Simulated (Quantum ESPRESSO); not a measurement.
# E(M) of CsEuCl3

How stiff is the total moment of CsEuCl3, and does E(M) have further minima?

Main program and level: Quantum ESPRESSO 7.5; PBE with U = 6 eV on Eu f (atomic projectors); plane waves with SSSP 1.3 efficiency PBE potentials, no spin-orbit coupling.

This is a report of a sequence of runs, with most program output left out.

## (1) The structure

It takes space group P4mm (No. 99, tetragonal). The conventional cell has a = 5.588 Å, b = 5.588 Å, c = 5.619 Å, α = 90.00°, β = 90.00°, γ = 90.00°. Cs has 12 Cl at 3.95 to 3.96 Å nearest. Nearest to Eu lie 6 Cl at 2.60 to 3.02 Å. Cl has 2 Eu at 2.60 to 3.02 Å and 4 Cs at 3.95 Å nearest. Nearest to Cl lie 2 Eu at 2.79 Å and 4 Cs at 3.96 Å. Farther neighbours and most contacts between anions are not listed.

The cell comes from the Crystallography Open Database.

The settings of this session are cheaper than careful work needs (see the inputs), so it shows what such settings give, not the properties of the crystal.

## (2) The free run

Contents of pw.in:

```
&CONTROL
  calculation = 'scf'
  prefix = 'pwscf'
  outdir = './tmp'
  pseudo_dir = './pseudo'
  disk_io = 'nowf'
/
&SYSTEM
  ibrav = 0
  nat = 5
  ntyp = 3
  ecutwfc = 38
  ecutrho = 300
  nbnd = 36
  occupations = 'smearing'
  smearing = 'fd'
  degauss = 0.00367493
  nspin = 2
  starting_magnetization(1) = 0
  starting_magnetization(2) = 0.4118
  starting_magnetization(3) = 0
/
&ELECTRONS
  conv_thr = 1d-08
  electron_maxstep = 150
  mixing_beta = 0.3
/
ATOMIC_SPECIES
Cs    132.9055 Cs_pbe_v1.uspp.F.UPF
Eu    151.9640 Eu.paw.z_17.atompaw.wentzcovitch.v1.2.upf
Cl     35.4500 cl_pbe_v1.4.uspp.F.UPF
CELL_PARAMETERS angstrom
   5.5880000000    0.0000000000    0.0000000000
   0.0000000000    5.5880000000    0.0000000000
   0.0000000000    0.0000000000    5.6190000000
ATOMIC_POSITIONS crystal
Cs      0.0000000000    0.0000000000    0.0000000000
Eu      0.5000000000    0.5000000000    0.5120000000
Cl      0.5000000000    0.5000000000    0.9740000000
Cl      0.0000000000    0.5000000000    0.5000000000
Cl      0.5000000000    0.0000000000    0.5000000000
K_POINTS automatic
4 4 4 0 0 0
HUBBARD {atomic}
U Eu-4f 6.0000
```

Command:

```
$ OMP_NUM_THREADS=1 mpirun -n 2 pw.x -nk 2 -in pw.in > pw.out
```

Elapsed: 2.1 min, on 2 MPI ranks of Arm Neoverse V2, shared host; peak memory 1.2 GiB; 4.3 min of CPU time.

Spin moment in the atom's sphere by atom:

```csv
atom,spin moment in the atom's sphere (μB)
Cs1,0.00
Eu2,6.76
Cl3,-0.01
Cl4,-0.01
Cl5,-0.01
```

Read from the output:

- smearing term TS: 3.24e-12 eV
- magnetization: 7 μB
- absolute magnetization: 7.09 μB
- final state: ferromagnetic

## (3) Moment fixed at 0 μB

The two spin channels are filled to separate Fermi energies, so that the total moment meets the target. Half of the up one less the down one is the slope dE/dM.

Edit pw.in of step 2 so:

```diff
@@ -13,3 +13,3 @@
   ecutrho = 300
-  nbnd = 36
+  nbnd = 38
   occupations = 'smearing'
@@ -19,4 +19,5 @@
   starting_magnetization(1) = 0
-  starting_magnetization(2) = 0.4118
+  starting_magnetization(2) = 0.0206
   starting_magnetization(3) = 0
+  tot_magnetization = 0
 /
```

Wall time 11 min (2 MPI ranks); peak memory 1.3 GiB.

Residual by cycle:

cycle, log10 residual and a bar from the least value:
```
        1        2.0 ##############################
        8        1.4 ###########################
       14        0.6 #######################
       21       -0.4 ###################
       28       -2.4 ##########
       35       -4.4 #
       41       -4.7 
       48       -4.7 
       55       -4.7 
       62       -4.7 
       68       -4.7 
       75       -3.7 #####
```

The run was cut off at its time limit.

After 75 cycles the residual stands at 2.1e-4.

## (4) Moment fixed at 1.575 μB

Edit pw.in of step 3 so:

```diff
@@ -19,5 +19,5 @@
   starting_magnetization(1) = 0
-  starting_magnetization(2) = 0.0206
+  starting_magnetization(2) = 0.0926
   starting_magnetization(3) = 0
-  tot_magnetization = 0
+  tot_magnetization = 1.575
 /
```

Wall time 9.8 min (2 MPI ranks); peak memory 1.3 GiB.

Residual by cycle:

cycle, log10 residual and a bar from the least value:
```
        1        1.9 ##############################
        7        1.2 ##########################
       12        1.0 #########################
       18       -0.4 ##################
       24       -3.4 ##
       30       -3.8 
       35       -3.8 
       41       -3.8 
       47       -2.8 #####
       53       -3.7 #
       58       -3.1 ###
       64       -2.4 #######
```

The run was cut off at its time limit.

After 64 cycles the residual stands at 0.0038.

## (5) Moment fixed at 3.15 μB

Edit pw.in of step 4 so:

```diff
@@ -13,3 +13,3 @@
   ecutrho = 300
-  nbnd = 38
+  nbnd = 39
   occupations = 'smearing'
@@ -19,5 +19,5 @@
   starting_magnetization(1) = 0
-  starting_magnetization(2) = 0.0926
+  starting_magnetization(2) = 0.1853
   starting_magnetization(3) = 0
-  tot_magnetization = 1.575
+  tot_magnetization = 3.15
 /
```

Elapsed: 9 min, on 2 MPI ranks; peak memory 1.3 GiB.

Residual by cycle:

cycle, log10 residual and a bar from the least value:
```
        1        1.7 ##############################
        6        0.7 #######################
       12       -1.1 ###########
       17       -2.0 ######
       22       -2.8 
       28       -2.7 
       33       -2.8 
       39       -2.8 
       44       -2.8 
       49       -2.4 ##
       55       -2.3 ###
       60       -2.5 ##
```

The run was cut off at its time limit.

After 60 cycles the residual stands at 0.0029.

## (6) What a mistake does

As a test, an input with a fault in it is run.

Edit pw.in of step 5 so:

```diff
@@ -13,3 +13,3 @@
   ecutrho = 300
-  nbnd = 39
+  nbnd = 36
   occupations = 'smearing'
@@ -17,7 +17,5 @@
   degauss = 0.00367493
-  nspin = 2
   starting_magnetization(1) = 0
-  starting_magnetization(2) = 0.1853
+  starting_magnetization(2) = 0.4118
   starting_magnetization(3) = 0
-  tot_magnetization = 3.15
 /
@@ -25,3 +23,3 @@
   conv_thr = 1d-08
-  electron_maxstep = 150
+  electron_maxstep = 60
   mixing_beta = 0.3
```

Elapsed: 85 s, on 2 MPI ranks; peak memory 1.1 GiB.

The run converged, but its input is faulty, so its numbers are not to be trusted.

The fault in the input: starting_magnetization without nspin.

## (7) All moments

The runs not shown differ in the target, the start and the number of states alone. The point at 7.00 μB is the free run, entered with slope zero.

Table of energy over the lowest by total spin moment:

```csv
total spin moment (μB a cell),energy over the lowest (meV a cell)
4.72,5545
6.30,1365
7.00,0
7.88,2550
9.45,7686
```

dE/dM against total spin moment:

```csv
total spin moment (μB a cell),dE/dM (meV/μB)
4.72,-2915
6.30,-2320
7.00,0
7.88,3133
9.45,3389
```

Table of largest site moment by total spin moment:

```csv
total spin moment (μB a cell),largest site moment (μB)
4.72,5.82
6.30,6.47
7.00,6.76
7.88,6.82
9.45,6.92
```

## (8) Summary of results

- moment of the free run: 7.00 μB a cell

What this shows: The points show one minimum alone. The free run has a whole-number moment, and the slope goes from -2320 to 3133 meV/μB between its neighbours: a kink, as where a spin channel has a gap, so no stiffness is given. No converged point was had at 0, 1.575 and 3.15 μB. The cell holds one seeded atom, so opposed orders, which may lie lower, cannot form in it. The 4f shell is half filled, so the spin-only picture is fair. The cutoff lies under the 50 Ry that these files are usually run at.

[Logs and program files are shortened in this print: banners, set-up blocks, solver, clock and traceback lines can be left out without a mark of their own.]

[Logs are printed without paths, hosts, clocks, repeated set-up lines and the standing remarks that a program may print on its own settings, such as how far it seeks lower states.]

[Hosts, paths, dates, database ids (printed as entryN), source tags and the programs' standing remarks are cut or masked in the printed files.]

[Where a cell is said to come from a database of computed structures, the database is the Materials Project.]
